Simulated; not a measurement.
# hypothetical EuSn2Ir2: which magnetic order is lowest, part 2 of 2

Does hypothetical EuSn2Ir2 prefer parallel or opposed moments?

Plane-wave spin-polarised DFT; first run at PBE with U = 6 eV on Eu f; each input names its own settings.

So far, largest site moment (μB): step 2 (a first, coarse relaxation) 6.97. The relaxed cell has a = 4.432, c = 11.583 Å (conventional setting).

## (4) Order 1, typed as ferro +

Level of this step: PBE with U = 6 eV on Eu f; plane-wave spin-polarised DFT, collinear, default PAW files, self-consistent single point.

The first start has every moment pointing the same way.

File input.yaml:

```yaml
crystal:
  lattice:
    - [-2.21604057, 2.21604057, 5.79147276]
    - [2.21604057, -2.21604057, 5.79147276]
    - [2.21604057, 2.21604057, -5.79147276]
  atoms:
    - { symbol: Eu, position: [0.0, 0.0, 0.0], spin: 7.0 }
    - { symbol: Sn, position: [0.37233904, 0.37233904, 0.0] }
    - { symbol: Sn, position: [0.62766096, 0.62766096, 0.0] }
    - { symbol: Ir, position: [0.75, 0.25, 0.5] }
    - { symbol: Ir, position: [0.25, 0.75, 0.5] }
magnetization:
  spin_polarized: true
kpoints:
  mp_grid: { grid: [12, 12, 12] }
hamiltonian:
  xc: pbe
  hubbard: { sites: [{ species: Eu, l: f, u_eff: 6.0 }] }
scf:
  occupations: { method: fermi_dirac, width: 0.15 }
  lower_state_search: "off"
checkpoint:
  write: ground.run
  compress: false
  write_wavefunctions: false
  write_every: 100000
```

Command:

```console
> dft run input.yaml --threads 2 --pin off --max-ram 5120MiB --backend cpu --events-out ev --progress --plain --runs-dir out
```

Numbers of over 12 decimals in the logs are rounded to 6 here.

What it wrote:

```text
[...]
Crystal: 5 atoms, lattice volume = 113.764 Å³
Basis set: ecut = 420 eV, 2243 PW (Γ), FFT grids on a1+a3, a2+a3, a3
Bands: 52, of which v1, the nominal top of the filled ones, is band 40 counted from 1 (39 counted from 0)
Symmetry: 16 space group operations
[...]
k-points: 163 of 1728
[...]
Starting moments: Σ|m| = 7 μB on 1 of 5 sites
[...]
SCF iter   1: F=—  HF=-44686.048401 eV  |F-HF|=—  |Δ(HF+E_count)|=         —  Δρ=1.92e-1 (↑1.92e-1 ↓1.46e-1)  dr2=5.63e0  dr2_m=2.95e1  M=7.321 μB ∫|m|=7.468 μB  β_m=1.00  ethr=3.10e-3  ⟨swp⟩=6.6  Hψ=61947  notcnv=0  defer=2
[...]
SCF iter  13: F=-44687.341013 eV  HF=-44687.341013 eV  |F-HF|=5.41e-9  |Δ(HF+E_count)|=   1.10e-7  Δρ=4.12e-6 (↑2.66e-6 ↓4.12e-6)  dr2=6.27e-8  dr2_m=2.35e-9  M=7.108 μB ∫|m|=7.215 μB  ethr=1.27e-10  ⟨swp⟩=9.2  Hψ=74720  notcnv=0
SCF 1, on 52 bands, converged in 13 iterations: F = -44687.341013 eV; the run's SCF on all bands comes behind
[...]
The result of the SCF on 52 bands, without forces or a stress, told ahead of the SCF on all bands, whose result is the run's:
SCF converged after 13 iterations
Magnetization: 7.1085 μB (43.0542 up, 35.9458 down)
Absolute magnetization: 7.2134 μB (∫|ρ↑−ρ↓|, with the PAW one-centre terms)
[...]
Per-site moments (μB) at R_I (Å): [(6.964726, 1.429430), (-0.00506668, 1.085028), (-0.00506668, 1.085028), (-0.013666, 1.085028), (-0.013666, 1.085028)]
Free energy (F): -44687.341013 eV
[...]
Internal energy: -44687.193475 eV  (E = F + TS)
E sigma→0 (E₀):  -44687.267244 eV
Entropy (-TS):   -0.147538 eV (-29.508 meV/atom)
Fermi energy:    14.609637 eV
[...]
--- Band table (eV; the first three rows and the last of 326) ---
  k-point 0 ↑: bands = [... 36 lower, 12.6637, 12.6637, 13.2424, 13.2739, 13.8325, 14.1837, 14.1837, 14.9005, ... 8 higher]
  k-point 1 ↑: bands = [... 36 lower, 12.6278, 12.8826, 13.1901, 13.2906, 13.7306, 13.7505, 14.1508, 14.8340, ... 8 higher]
  k-point 2 ↑: bands = [... 36 lower, 12.5758, 13.0903, 13.1073, 13.2955, 13.3334, 13.4756, 14.0470, 14.7071, ... 8 higher]
  k-point 162 ↓: bands = [... 36 lower, 15.2906, 16.5086, 16.8871, 18.6918, 18.8522, 18.8522, 18.9155, 19.3713, ... 8 higher]
Bands: 53, of which v1, the nominal top of the filled ones, is band 40 counted from 1 (39 counted from 0)
[...]
SCF iter   2: F=-44687.341013 eV  HF=-44687.341013 eV  |F-HF|=3.95e-9  |Δ(HF+E_count)|=   7.58e-9  Δρ=3.24e-6 (↑2.20e-6 ↓3.24e-6)  dr2=4.39e-8  dr2_m=1.43e-9  M=7.109 μB ∫|m|=7.215 μB  ethr=7.87e-11  ⟨swp⟩=8.0  Hψ=63481  notcnv=0
SCF 2 converged in 2 iterations: F = -44687.341013 eV  dr2 = 4.39e-8
SCF converged after 15 iterations (13 of them on 52 bands)
Magnetization: 7.1085 μB (43.0543 up, 35.9457 down)
Absolute magnetization: 7.2134 μB (∫|ρ↑−ρ↓|, with the PAW one-centre terms)
[...]
Per-site moments (μB) at R_I (Å): [(6.964725, 1.429430), (-0.00506647, 1.085028), (-0.00506647, 1.085028), (-0.013666, 1.085028), (-0.013666, 1.085028)]
Free energy (F): -44687.341013 eV
[...]
Internal energy: -44687.193475 eV  (E = F + TS)
E sigma→0 (E₀):  -44687.267244 eV
Entropy (-TS):   -0.147538 eV (-29.508 meV/atom)
Fermi energy:    14.609631 eV
[...]
--- Band table (eV; the first three rows and the last of 326) ---
  k-point 0 ↑: bands = [... 36 lower, 12.6637, 12.6637, 13.2424, 13.2739, 13.8325, 14.1837, 14.1837, 14.9005, ... 9 higher]
  k-point 1 ↑: bands = [... 36 lower, 12.6278, 12.8826, 13.1901, 13.2906, 13.7306, 13.7505, 14.1508, 14.8340, ... 9 higher]
  k-point 2 ↑: bands = [... 36 lower, 12.5758, 13.0903, 13.1072, 13.2955, 13.3334, 13.4756, 14.0470, 14.7071, ... 9 higher]
  k-point 162 ↓: bands = [... 36 lower, 15.2906, 16.5086, 16.8871, 18.6918, 18.8522, 18.8522, 18.9155, 19.3713, ... 9 higher]
Occupation matrices written to <dir>
```

Run time: 1.7 min. Hardware: 2 threads of Arm Neoverse V2, shared host; peak memory 1.7 GiB; 3.3 min of CPU time.

The column dr2 measures how far the density is from self-consistency, as an energy; F and HF (Harris–Foulkes) agree once it is small.

Site moment by atom:

| atom | site moment (μB) |
| --- | --- |
| Eu1 | 6.96 |
| Sn2 | -0.01 |
| Sn3 | -0.01 |
| Ir4 | -0.01 |
| Ir5 | -0.01 |

The run ends ferromagnetic, with moments up to 6.96 μB.

## (5) Start 2: antiferro q=(0,1/2,0) +−

Wavevectors q are in fractions of the reciprocal vectors of the first cell as typed.

Opposed moments come next; the k mesh has the same density, so that energies compare.

This order needs a doubled cell of 10 atoms.

input.yaml, the sections that differ from step 4:

```yaml
crystal:
  lattice:
    - [-2.21604057, 2.21604057, 5.79147276]
    - [4.43208114, -4.43208114, 11.58294552]
    - [2.21604057, 2.21604057, -5.79147276]
  atoms:
    - { symbol: Eu, position: [0.0, 0.0, 0.0], spin: 7.0 }
    - { symbol: Eu, position: [0.0, 0.5, 0.0], spin: -7.0 }
    - { symbol: Sn, position: [0.37233904, 0.18616952, 0.0] }
    - { symbol: Sn, position: [0.37233904, 0.68616952, 0.0] }
    - { symbol: Sn, position: [0.62766096, 0.31383048, 0.0] }
    - { symbol: Sn, position: [0.62766096, 0.81383048, 0.0] }
    - { symbol: Ir, position: [0.75, 0.125, 0.5] }
    - { symbol: Ir, position: [0.75, 0.625, 0.5] }
    - { symbol: Ir, position: [0.25, 0.375, 0.5] }
    - { symbol: Ir, position: [0.25, 0.875, 0.5] }
kpoints:
  mp_grid: { grid: [12, 6, 12] }
# magnetization, hamiltonian, scf, checkpoint: as in step 4
```

What it wrote:

```text
basis.fft_grid_basis auto: the FFT boxes are laid along the combinations [[1, 0, 1], [0, 1, 2], [0, 0, 1]] of the cell's own vectors, 4.432, 8.864 and 6.585 Å long. The dense box has 30×60×45 points. Along the cell's own vectors, as sized, it would have 45×90×45, 2.25 times as many. Of the 4 symmetry operations that the crystal satisfies within crystal.symmetry.tolerance (time reversal apart; of a slab, those that ke [...]
Eu: projections on atomic orbitals take those of the free atom [Kr 4d10] 4f7 5s2 5p6 5d0 6s2, of charge +0.00 (hamiltonian.pseudopotentials.projection_atoms); the dataset's partial waves leave at most 1.0e-3 of an orbital's norm unspanned inside its sphere
Sn: projections on atomic orbitals take those of the free atom [Kr] 4d10 5s2 5p2, of charge +0.00 (hamiltonian.pseudopotentials.projection_atoms); the dataset's partial waves leave at most 5.0e-6 of an orbital's norm unspanned inside its sphere
Ir: projections on atomic orbitals take those of the free atom [Kr 4d10 4f14] 5s2 5p6 5d7 6s2, of charge +0.00 (hamiltonian.pseudopotentials.projection_atoms); the dataset's partial waves leave at most 8.4e-5 of an orbital's norm unspanned inside its sphere
band count auto-derived: 106, from the close of a first SCF at 104 (N_el = 158.0; filled up to band 79; 104 by the electrons, moments and atoms)
Engine: dft, aarch64-unknown-linux-gnu
Pseudopotentials: kind: paw
Pseudopotential: Eu, paw, valence charge 17, recommended cutoff 420 eV (normal), Eu.paw
Pseudopotential: Sn, paw, valence charge 14, recommended cutoff 420 eV (normal), Sn.paw
Pseudopotential: Ir, paw, valence charge 17, recommended cutoff 420 eV (normal), Ir.paw
Functional definition: PBE
  parameter kappa = 0.804
  parameter beta = 0.066725
  exchange = pbe_x(kappa = kappa, mu = beta*pi^2/3)
  correlation = pbe_c(beta = beta)
Error: memory limit exceeded: the `cold-start seed` phase of `preliminary scf` needs 5.57 GiB against the run's memory maximum of 5.00 GiB; largest carriers: wavefunctions 3.34 GiB, hubbard atomic tables 1.76 GiB, unmodelled-tail allowance 0.30 GiB, ion tables 0.09 GiB, plane-wave basis 0.07 GiB; a later phase of this entry needs more than this one; wavefunction blocks cannot be spilled: the DFT+U terms tabulate every k-point at once
with nothing else changed it takes a maximum of at least 5.58 GiB, with nothing to spare, and 6.13 GiB leaves up to a tenth: --max-ram 6.13GiB where that set the maximum, else more of the term that did, and with no share typed, where 6.13 GiB is over 0.88 of the host's memory or its container's limit, a share of 0.88 or more that holds the maximum too (--max-ram-frac F), where one does; The budget is ten elevenths of [...]
`preliminary scf` is the first of a solve's two SCFs, on fewer bands: with scf.n_extra_bands typed, at a count that the run does not raise, a solve makes one SCF (not on a resume, whose deck is fixed)
```

Wall time 0.8 s (2 threads); peak memory 0.27 GiB.

The run ended with an error.

The program's message: “Error: memory limit exceeded: the `cold-start seed` phase of `preliminary scf` needs 5.57 GiB against the run's memory maximum of 5.00 GiB; largest carriers: wavefunctions 3.34 GiB, hubbard atomic tab …”

The program's reason: memory limit exceeded: the `cold-start seed` phase of `preliminary scf` needs 5.57 GiB against the run's memory maximum of 5.00 GiB.

## (6) Order 3, typed as antiferro q=(0,0,1/2) +−

The density is converged from the given moments; the state reached depends on that start.

The cell is doubled to 10 atoms to hold this order.

input.yaml, the sections that differ from step 5:

```yaml
crystal:
  lattice:
    - [-2.21604057, 2.21604057, 5.79147276]
    - [2.21604057, -2.21604057, 5.79147276]
    - [4.43208114, 4.43208114, -11.58294552]
  atoms:
    - { symbol: Eu, position: [0.0, 0.0, 0.0], spin: 7.0 }
    - { symbol: Eu, position: [0.0, 0.0, 0.5], spin: -7.0 }
    - { symbol: Sn, position: [0.37233904, 0.37233904, 0.0] }
    - { symbol: Sn, position: [0.37233904, 0.37233904, 0.5] }
    - { symbol: Sn, position: [0.62766096, 0.62766096, 0.0] }
    - { symbol: Sn, position: [0.62766096, 0.62766096, 0.5] }
    - { symbol: Ir, position: [0.75, 0.25, 0.25] }
    - { symbol: Ir, position: [0.75, 0.25, 0.75] }
    - { symbol: Ir, position: [0.25, 0.75, 0.25] }
    - { symbol: Ir, position: [0.25, 0.75, 0.75] }
kpoints:
  mp_grid: { grid: [12, 12, 6] }
# magnetization, hamiltonian, scf, checkpoint: as in step 5
```

What it wrote:

```text
[...]
Crystal: 10 atoms, lattice volume = 227.528 Å³
Basis set: ecut = 420 eV, 4461 PW (Γ)
Bands: 104, of which v1, the nominal top of the filled ones, is band 79 counted from 1 (78 counted from 0)
Symmetry: 8 space group operations
[...]
k-points: 154 of 864
[...]
Starting moments: Σ|m| = 14 μB on 2 of 10 sites
[...]
k-point 1 ↑: bands = [... 75 lower, 13.6303, 13.7288, 13.7709, 14.0365, 14.2303, 15.0704, 15.1953, 15.3697, ... 23 higher]
  k-point 2 ↑: bands = [... 75 lower, 13.3930, 13.4098, 13.4661, 14.0979, 14.4191, 14.8963, 15.3480, 15.3940, ... 23 higher]
  k-point 153 ↓: bands = [... 75 lower, 13.3138, 13.3659, 15.2819, 15.3019, 15.4850, 15.6284, 15.8817, 16.1687, ... 23 higher]
Occupation matrices written to <dir>
[key lines of the parts left out:]
SCF converged after 16 iterations (14 of them on 104 bands)
Magnetization: 0.0000 μB (79.0000 up, 79.0000 down)
Free energy (F): -89374.678209 eV
Fermi energy:    14.611441 eV
```

The job ended after 4 min (2 threads; peak memory 4.4 GiB).

Site moment by atom:

| atom | site moment (μB) |
| --- | --- |
| Eu1 | 6.96 |
| Eu2 | -6.96 |
| Sn3 | 0.00 |
| Sn4 | 0.00 |
| Sn5 | 0.00 |
| Sn6 | 0.00 |
| Ir7 | 0.00 |
| Ir8 | 0.00 |
| Ir9 | 0.00 |
| Ir10 | 0.00 |

The run ends antiferromagnetic, with moments up to 6.96 μB, 0.382 meV an atom above the first run in free energy.

## (7) Ranking

Lowest of the starts tried; no proof of the ground state. Ranking, by row:

| typed order | final state | order kept | energy over the lowest (meV an atom) | energy (meV a magnetic atom) | largest moment (μB) | net moment (μB a cell) | atoms |
| --- | --- | --- | --- | --- | --- | --- | --- |
| ferro + | ferromagnetic | yes | 0 | 0 | 6.965 | 7.109 | 5 |
| antiferro q=(0,0,1/2) +- | antiferromagnetic | yes | 0.382 | 1.908 | 6.958 | 0 | 10 |

## (8) Summary of results

| Property | Result |
| --- | --- |
| lowest state found | ferromagnetic (typed ferro +) |
| largest site moment in that state | 6.96 μB |
| net moment a cell in that state | 7.11 μB |
| next state | antiferromagnetic, 1.91 meV a magnetic atom higher |

What this shows: Of the runs that finished, the ferromagnetic state from the start «ferro +» lies lowest, with moments up to 6.96 μB, 1.9 meV a magnetic atom below the next, an antiferromagnetic state. The two lowest states lie so close that the mesh, the functional or spin–orbit coupling could swap them. The moments on Eu change by no more than 1 % between the orders, so they keep their size. Not in the ranking, since the run did not finish: «antiferro q=(0,1/2,0) +−». Over both relaxations the volume changed by +14.4 %. The shortest Eu–Eu distance went from 4.29 to 4.43 Å.

To bear in mind: Only free energies at a smearing of 0.15 eV are compared; with states at the Fermi level the differences shift at zero width. Only the starts of this study were tried; further patterns, canted and longer-period orders are not in the ranking. The program's own search for lower states was off in the run that this rests on. The 4f shell is half filled, so it carries no orbital moment to first order.

[Logs and program files are shortened in this print: banners, set-up blocks, solver, clock and traceback lines can be left out without a mark of their own.]

[Logs are printed without paths, hosts, clocks, repeated set-up lines and the standing remarks that a program may print on its own settings, such as how far it seeks lower states.]

[Hosts, paths, dates, database ids (printed as entryN), source tags and the programs' standing remarks are cut or masked in the printed files.]

[Where a cell is said to come from a database of computed structures, the database is the Materials Project.]
